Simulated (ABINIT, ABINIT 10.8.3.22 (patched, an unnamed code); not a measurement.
## AlP (F-43m): G0W0 on several meshes in ABINIT

Aim: the GW shift of AlP (F-43m) against the k mesh.

Main program and level: ABINIT 10.8.3.22 (patched build); PBE and many-body steps on it, plane waves.

The database entry behind the starting cell differs from later determinations by our own check (0.1 to 0.3 % short, probably kX units), so it need not match the best structure at ambient conditions.

### Step 1. The structure

Symmetry: F-43m, No. 216, cubic system. The conventional cell has a = 5.451 Å, b = 5.451 Å, c = 5.451 Å, α = 90.00°, β = 90.00°, γ = 90.00°. Al has 4 P at 2.36 Å nearest. P has 4 Al at 2.36 Å nearest. Farther neighbours are not listed.

As a file:

```cif
data_structure
_symmetry_space_group_name_H-M 'F-43m'
_symmetry_Int_Tables_number 216
_cell_length_a 5.4510
_cell_length_b 5.4510
_cell_length_c 5.4510
_cell_angle_alpha 90.000
_cell_angle_beta 90.000
_cell_angle_gamma 90.000
_cell_volume 161.97
loop_
_atom_site_label
_atom_site_type_symbol
_atom_site_symmetry_multiplicity
_atom_site_Wyckoff_symbol
_atom_site_fract_x
_atom_site_fract_y
_atom_site_fract_z
_atom_site_occupancy
Al1 Al 4 a 0.00000 0.00000 0.00000 1
P1 P 4 d 0.25000 0.25000 0.75000 1
```

The cell and positions come from the Crystallography Open Database and are kept as given unless a step says otherwise.

### Step 2. Empty states on the mesh, 4×4×4 mesh, 290 bands

This step: ABINIT 10.8.3.22 (patched build); DFT, PBE, plane waves, norm-conserving pseudopotentials.

The sums over transitions need many empty states on a uniform mesh; this step solves for them.

Input file run.abi:

```
acell 3*1.0 Angstrom
rprim 
  -0.000000000000 2.725500000000 2.725500000000
  2.725500000000 -0.000000000000 2.725500000000
  2.725500000000 2.725500000000 -0.000000000000
ntypat 2
znucl 13 15
natom 2
typat 1 2
xred 
  0.000000000000 0.000000000000 0.000000000000
  0.250000000000 0.250000000000 0.250000000000
pp_dirpath "pseudos"
pseudos "Al.upf, P.upf"
ecut 18
ngkpt 4 4 4
nshiftk 1
shiftk 0 0 0
kptopt 1
chksymbreak 0
iscf -2
irdden 1
istwfk *1
nband 290
nbdbuf 26
tolwfr 1e-09
nstep 60
prtvol 0
indata_prefix "in"
outdata_prefix "out"
tmpdata_prefix "tmp"
```

Run with:

```sh
$ abinit run.abi > log
```

Numbers of over 12 decimals in the logs are rounded to 6 here.

The program printed:

```text
.Version 10.8.3.22 of ABINIT. v10.8.2 released Aug 2026.

 Symmetries : space group F-4 3 m (#216); Bravais cF (face-center cubic)
[... echo of the input left out ...]
== DATASET  1 ==================================================================
-   mpi_nproc: 1, omp_nthreads: -1 (-1 if OMP is not activated)

--- !DatasetInfo
iteration_state: {dtset: 1, }
dimensions: {natom: 2, nkpt: 8, mband: 290, nsppol: 1, nspinor: 1, nspden: 1, mpw: 1008, }
cutoff_energies: {ecut:  18.0, pawecutdg:  -1.0, }
[...]
7.16404    7.16404    7.17993    7.17993    7.17993    7.26343    7.26343    7.26555
   7.26555    7.26556    7.26746    7.31804    7.31805    7.31817    7.36841    7.37261
   7.38331    7.38360
 prteigrs : prtvol=0 or 1, do not print more k-points.

== END DATASET(S) ==============================================================
================================================================================

 -outvars: echo values of variables after computation  --------
            nband         290
             nkpt           8
          spgroup         216
 [... the other variables as echoed above ...]

 Calculation completed.
```

Wall time 70 s (1 MPI rank of Arm Neoverse V2, shared host); peak memory 0.09 GiB.

Numbers from this step:

```yaml
gap: 1.564 eV
k_of_the_valence_top: 0, 0, 0
k_of_the_conduction_bottom: 0.5, 0.5, 0
least_direct_gap: 3.325 eV
k_points_computed: 8
lowest_point_of_the_top_converged_band_above_the_valence_top: 186.3599 eV
```

On this mesh the gap is 1.564 eV.

The density comes from a self-consistent run that is not shown.

### Step 3. Screening, 4×4×4 mesh, 110 bands, screening to 141.5 eV

The RPA dielectric matrix is built and inverted for each q.

This step: RPA screening on PBE, plane waves, norm-conserving pseudopotentials.

run.abi: that of step 2 with these lines changed.

```diff
@@ -20,10 +20,11 @@
 chksymbreak 0
-iscf -2
-irdden 1
 istwfk *1
-nband 290
-nbdbuf 26
-tolwfr 1e-09
-nstep 60
-prtvol 0
+occopt 1
+irdwfk 1
+optdriver 3
+nband 110
+ecuteps 5.2
+inclvkb 2
+awtr 1
+symchi 1
 indata_prefix "in"
```

Run with:

```sh
$ abinit run.abi > log
```

The program printed:

```text
.Version 10.8.3.22 of ABINIT. v10.8.2 released Aug 2026.

 Symmetries : space group F-4 3 m (#216); Bravais cF (face-center cubic)
[... echo of the input left out ...]
== DATASET  1 ==================================================================
-   mpi_nproc: 1, omp_nthreads: -1 (-1 if OMP is not activated)

--- !DatasetInfo
iteration_state: {dtset: 1, }
dimensions: {natom: 2, nkpt: 8, mband: 110, nsppol: 1, nspinor: 1, nspden: 1, mpw: 1008, }
cutoff_energies: {ecut:  18.0, pawecutdg:  -1.0, }
electrons: {nelect:   8.00000000E+00, charge:   0.00000000E+00, occopt:   1.00000000E+00, tsmear:   1.00000000E-02, }

 SCREENING: Calculation of the susceptibility and dielectric matrices

 Based on a program developped by R.W. Godby, V. Olevano, G. Onida, and L. Reining.
 Incorporated in ABINIT by V. Olevano, G.-M. Rignanese, and M. Torrent.
.Using double precision arithmetic ; gwpc =  8

[... cell and pseudopotentials left out ...]
--------------------------------------------------------------------------------

 ==== K-mesh for the wavefunctions ====
 Number of points in the irreducible wedge :     8
[... list of points left out ...]
 Together with 24 symmetry operations and time-reversal symmetry
 yields    64 points in the full Brillouin Zone.

 ==== Q-mesh for the screening function ====
 Number of points in the irreducible wedge :     8
[... list of points left out ...]
 Together with 24 symmetry operations and time-reversal symmetry
 yields    64 points in the full Brillouin Zone.

 setmesh: FFT mesh size selected  =    24x   24x   24
          total number of points  =        13824

 vcoul_init : cutoff-mode = AUXILIARY_FUNCTION
 q-points for optical limit:   1
     1)      0.000010    0.000020    0.000030

- screening: taking advantage of time-reversal symmetry
- Maximum band index for partially occupied states nbvw = 4
- Remaining bands to be divided among processors   nbcw = 106
- Number of bands treated by each node ~106

 Number of electrons calculated from density =    8.0000; Expected =    8.0000
 average of density, n =  0.029277
 r_s =    2.0128
 omega_plasma =   16.5051 [eV]

 calculating chi0 at frequencies [eV] :
  1    0.000000E+00    0.000000E+00
  2    0.000000E+00    1.650509E+01

--------------------------------------------------------------------------------
  q-point number  1        q = ( 0.000000, 0.000000, 0.000000) [r.l.u.]
--------------------------------------------------------------------------------
[... chi0 elements left out ...]
 For q-point:  0.000010 0.000020 0.000030
  dielectric constant =  10.6880
  dielectric constant without local fields =  12.1745

  Average fulfillment of the sum rule on Im[epsilon] for q-point    1 :     89.24  [%]
[... wings left out ...]
  q-point number  2        q = ( 0.250000, 0.000000, 0.000000) [r.l.u.]
--------------------------------------------------------------------------------
[... chi0 elements left out ...]
  Average fulfillment of the sum rule on Im[epsilon] for q-point    2 :     91.84  [%]

 [... 6 further q-points ...]
```

It took 16 s on 1 MPI rank; peak memory 0.26 GiB.

This step gave:

```yaml
eps_infinity_with_local_fields_on_this_mesh_along_the_program_s_q_direction: 10.69
the_same_without_local_fields: 12.17
plasma_frequency: 16.51 eV
plane_waves_in_the_screening_matrix: 169
```

Local fields lower ε∞ by 12 %. On a Γ-centred mesh this coarse the value itself is usually too large, while a short band sum pulls it down.

### Step 4. 4×4×4

The self-energy is evaluated for the states that the input lists, and the levels follow from it, in one-shot runs by the linearised quasiparticle equation.

This step: G0W0 on PBE, plane waves, norm-conserving pseudopotentials.

run.abi: that of step 3 with these lines changed.

```diff
@@ -23,8 +23,17 @@
 irdwfk 1
-optdriver 3
+optdriver 4
 nband 110
+gwcalctyp 0
+ecutsigx 18
+symsigma 1
+nkptgw 2
+kptgw 
+  0.0000000000 0.0000000000 0.0000000000
+  0.5000000000 0.5000000000 0.0000000000
+bdgw 
+  2 8
+  3 6
 ecuteps 5.2
-inclvkb 2
-awtr 1
-symchi 1
+irdscr 1
+ppmodel 1
 indata_prefix "in"
```

Run with:

```sh
$ abinit run.abi > log
```

The program printed:

```text
.Version 10.8.3.22 of ABINIT. v10.8.2 released Aug 2026.

 Symmetries : space group F-4 3 m (#216); Bravais cF (face-center cubic)
[... echo of the input left out ...]
== DATASET  1 ==================================================================
-   mpi_nproc: 1, omp_nthreads: -1 (-1 if OMP is not activated)

--- !DatasetInfo
iteration_state: {dtset: 1, }
dimensions: {natom: 2, nkpt: 8, mband: 110, nsppol: 1, nspinor: 1, nspden: 1, mpw: 1008, }
cutoff_energies: {ecut:  18.0, pawecutdg:  -1.0, }
electrons: {nelect:   8.00000000E+00, charge:   0.00000000E+00, occopt:   1.00000000E+00, tsmear:   1.00000000E-02, }

 SIGMA: Calculation of the GW corrections

 Based on a program developped by R.W. Godby, V. Olevano, G. Onida, and L. Reining.
 Incorporated in ABINIT by V. Olevano, G.-M. Rignanese, and M. Torrent.
.Using double precision arithmetic ; gwpc =  8

[... cell and pseudopotentials left out ...]
--------------------------------------------------------------------------------

 ==== K-mesh for the wavefunctions ====
 Number of points in the irreducible wedge :     8
[... list of points left out ...]
 Together with 24 symmetry operations and time-reversal symmetry
 yields    64 points in the full Brillouin Zone.

 ==== Q-mesh for screening function ====
 Number of points in the irreducible wedge :     8
[... list of points left out ...]
 Together with 24 symmetry operations and time-reversal symmetry
 yields    64 points in the full Brillouin Zone.

 vcoul_init : cutoff-mode = AUXILIARY_FUNCTION
 q-points for optical limit:   1
     1)      0.000010    0.000020    0.000030
 setmesh: FFT mesh size selected  =    27x   27x   27
          total number of points  =        19683

 Number of electrons calculated from density =    8.0000; Expected =    8.0000
 average of density, n =  0.029277
 r_s =    2.0128
 omega_plasma =   16.5051 [eV]

 === KS Band Gaps ===
  >>>> For spin  1
   Minimum direct gap =   3.3252 [eV], located at k-point      :   0.0000  0.0000  0.0000
   Fundamental gap    =   1.5639 [eV], Top of valence bands at :   0.0000  0.0000  0.0000
                                       Bottom of conduction at :   0.5000  0.5000  0.0000
 SIGMA fundamental parameters:
 PLASMON POLE MODEL  1
 number of plane-waves for SigmaX                  965
 number of plane-waves for SigmaC and W            169
 number of plane-waves for wavefunctions           965
 number of bands                                   110
 number of independent spin polarizations            1
 number of spinorial components                      1
 number of k-points in IBZ                           8
 number of q-points in IBZ                           8
 number of symmetry operations                      24
 number of k-points in BZ                           64
 number of q-points in BZ                           64
 number of frequencies for dSigma/dE                 9
 frequency step for dSigma/dE [eV]                0.25
 number of omega for Sigma on real axis              0
 max omega for Sigma on real axis  [eV]           0.00
 zcut for avoiding poles [eV]                     0.10

 EPSILON^-1 parameters (SCR file):
 dimension of the eps^-1 matrix on file            169
 dimension of the eps^-1 matrix used               169
 number of plane-waves for wavefunctions           965
 number of bands                                   110
 number of q-points in IBZ                           8
 number of frequencies                               2
 number of real frequencies                          1
 number of imag frequencies                          1

 matrix elements of self-energy operator (all in [eV])

 Perturbative Calculation

--- !SelfEnergy_ee
iteration_state: {dtset: 1, }
kpoint     : [   0.000,    0.000,    0.000, ]
spin       : 1
KS_gap     :    3.325
QP_gap     :    4.222
Delta_QP_KS:    0.897
data: !SigmaeeData |
     Band     E0 <VxcDFT>   SigX SigC(E0)      Z dSigC/dE  Sig(E)    E-E0       E
        2   3.875 -11.917 -14.194   1.376   0.766  -0.305 -12.607  -0.690   3.185
        3   3.875 -11.917 -14.194   1.376   0.766  -0.305 -12.607  -0.690   3.185
        4   3.875 -11.917 -14.194   1.376   0.766  -0.305 -12.607  -0.690   3.185
        5   7.200 -10.063  -5.461  -4.337   0.779  -0.283  -9.856   0.206   7.407
        6   8.440  -9.549  -4.917  -4.308   0.777  -0.287  -9.297   0.252   8.691
        7   8.440  -9.549  -4.917  -4.308   0.777  -0.287  -9.297   0.252   8.691
        8   8.440  -9.549  -4.917  -4.308   0.777  -0.287  -9.297   0.252   8.691

--- !SelfEnergy_ee
iteration_state: {dtset: 1, }
kpoint     : [   0.500,    0.500,    0.000, ]
spin       : 1
KS_gap     :    3.679
QP_gap     :    4.552
Delta_QP_KS:    0.872
data: !SigmaeeData |
     Band     E0 <VxcDFT>   SigX SigC(E0)      Z dSigC/dE  Sig(E)    E-E0       E
        3   1.760 -10.976 -14.079   2.041   0.756  -0.323 -11.779  -0.804   0.956
        4   1.760 -10.976 -14.079   2.041   0.756  -0.323 -11.779  -0.804   0.956
        5   5.439  -8.285  -4.492  -3.707   0.795  -0.258  -8.216   0.069   5.508
        6   6.343  -9.002  -4.950  -3.799   0.791  -0.265  -8.802   0.200   6.543

== END DATASET(S) ==============================================================
================================================================================

 -outvars: echo values of variables after computation  --------
           etotal      0.0000000000E+00
            nband         110
             nkpt           8
          spgroup         216
 [... the other variables as echoed above ...]

 Calculation completed.
```

It took 15 s on 1 MPI rank; peak memory 0.27 GiB.

This step gave:

```
G0W0 gap on the points computed              : 2.323 eV
starting gap on the mesh                     : 1.564 eV
k of the valence top                         : 0, 0, 0
k of the conduction bottom                   : 0.5, 0.5, 0
Z at the valence top                         : 0.766
Z at the conduction bottom                   : 0.795
least direct G0W0 gap on the computed points : 4.222 eV
```

The gap on the mesh goes from 1.56 eV to 2.32 eV, a correction of +0.76 eV.

### Step 5. Empty states on the mesh, 6×6×6 mesh, 120 bands

This step: DFT, PBE, plane waves, norm-conserving pseudopotentials.

run.abi: that of step 4 with these lines changed.

```diff
@@ -15,3 +15,3 @@
 ecut 18
-ngkpt 4 4 4
+ngkpt 6 6 6
 nshiftk 1
@@ -20,20 +20,10 @@
 chksymbreak 0
+iscf -2
+irdden 1
 istwfk *1
-occopt 1
-irdwfk 1
-optdriver 4
-nband 110
-gwcalctyp 0
-ecutsigx 18
-symsigma 1
-nkptgw 2
-kptgw 
-  0.0000000000 0.0000000000 0.0000000000
-  0.5000000000 0.5000000000 0.0000000000
-bdgw 
-  2 8
-  3 6
-ecuteps 5.2
-irdscr 1
-ppmodel 1
+nband 120
+nbdbuf 10
+tolwfr 1e-09
+nstep 60
+prtvol 0
 indata_prefix "in"
```

Run with:

```sh
$ abinit run.abi > log
```

The program printed:

```text
.Version 10.8.3.22 of ABINIT. v10.8.2 released Aug 2026.

 Symmetries : space group F-4 3 m (#216); Bravais cF (face-center cubic)
[... echo of the input left out ...]
== DATASET  1 ==================================================================
-   mpi_nproc: 1, omp_nthreads: -1 (-1 if OMP is not activated)

--- !DatasetInfo
iteration_state: {dtset: 1, }
dimensions: {natom: 2, nkpt: 16, mband: 120, nsppol: 1, nspinor: 1, nspden: 1, mpw: 1018, }
cutoff_energies: {ecut:  18.0, pawecutdg:  -1.0, }
[...]
3.60921    3.60921    3.60921    3.61034    3.61034    3.61878    3.61878    3.61878
   3.81929    3.81929    3.81929    3.84156    3.84156    3.95419    4.08466    4.08480
 prteigrs : prtvol=0 or 1, do not print more k-points.

== END DATASET(S) ==============================================================
================================================================================

 -outvars: echo values of variables after computation  --------
            nband         120
             nkpt          16
          spgroup         216
 [... the other variables as echoed above ...]

 Calculation completed.
```

Wall time 36 s (1 MPI rank); peak memory 0.08 GiB.

This step gave:

```
gap                                                           : 1.564 eV
k of the valence top                                          : 0, 0, 0
k of the conduction bottom                                    : 0.5, 0.5, 0
least direct gap                                              : 3.325 eV
k points computed                                             : 16
lowest point of the top converged band, above the valence top : 94.5968 eV
```

On this mesh the gap is 1.564 eV.

(Part 1 of 2 ends here.)

[Paths, hosts, dates, memory and timing lines, banners, echoed tables and standing remarks are left out of the program output.]

[Logs are printed without paths, hosts, clocks, repeated set-up lines and the standing remarks that a program may print on its own settings, such as how far it seeks lower states.]

[Runs of the session that timed out or met a known fault of the program may be left out.]

[Hosts, paths, dates, database ids (printed as entryN), source tags and the programs' standing remarks are cut or masked in the printed files.]

[G0W0 gaps are taken among the corrected bands and points alone; a level outside them can change the order at an edge.]

[Where the unnamed code stands beside ABINIT at settings called matched, ABINIT's density can come from a denser mesh and the files from another edition; pairs whose starting gaps differed by over 0.03 eV were left out, so agreement reads better than it is.]
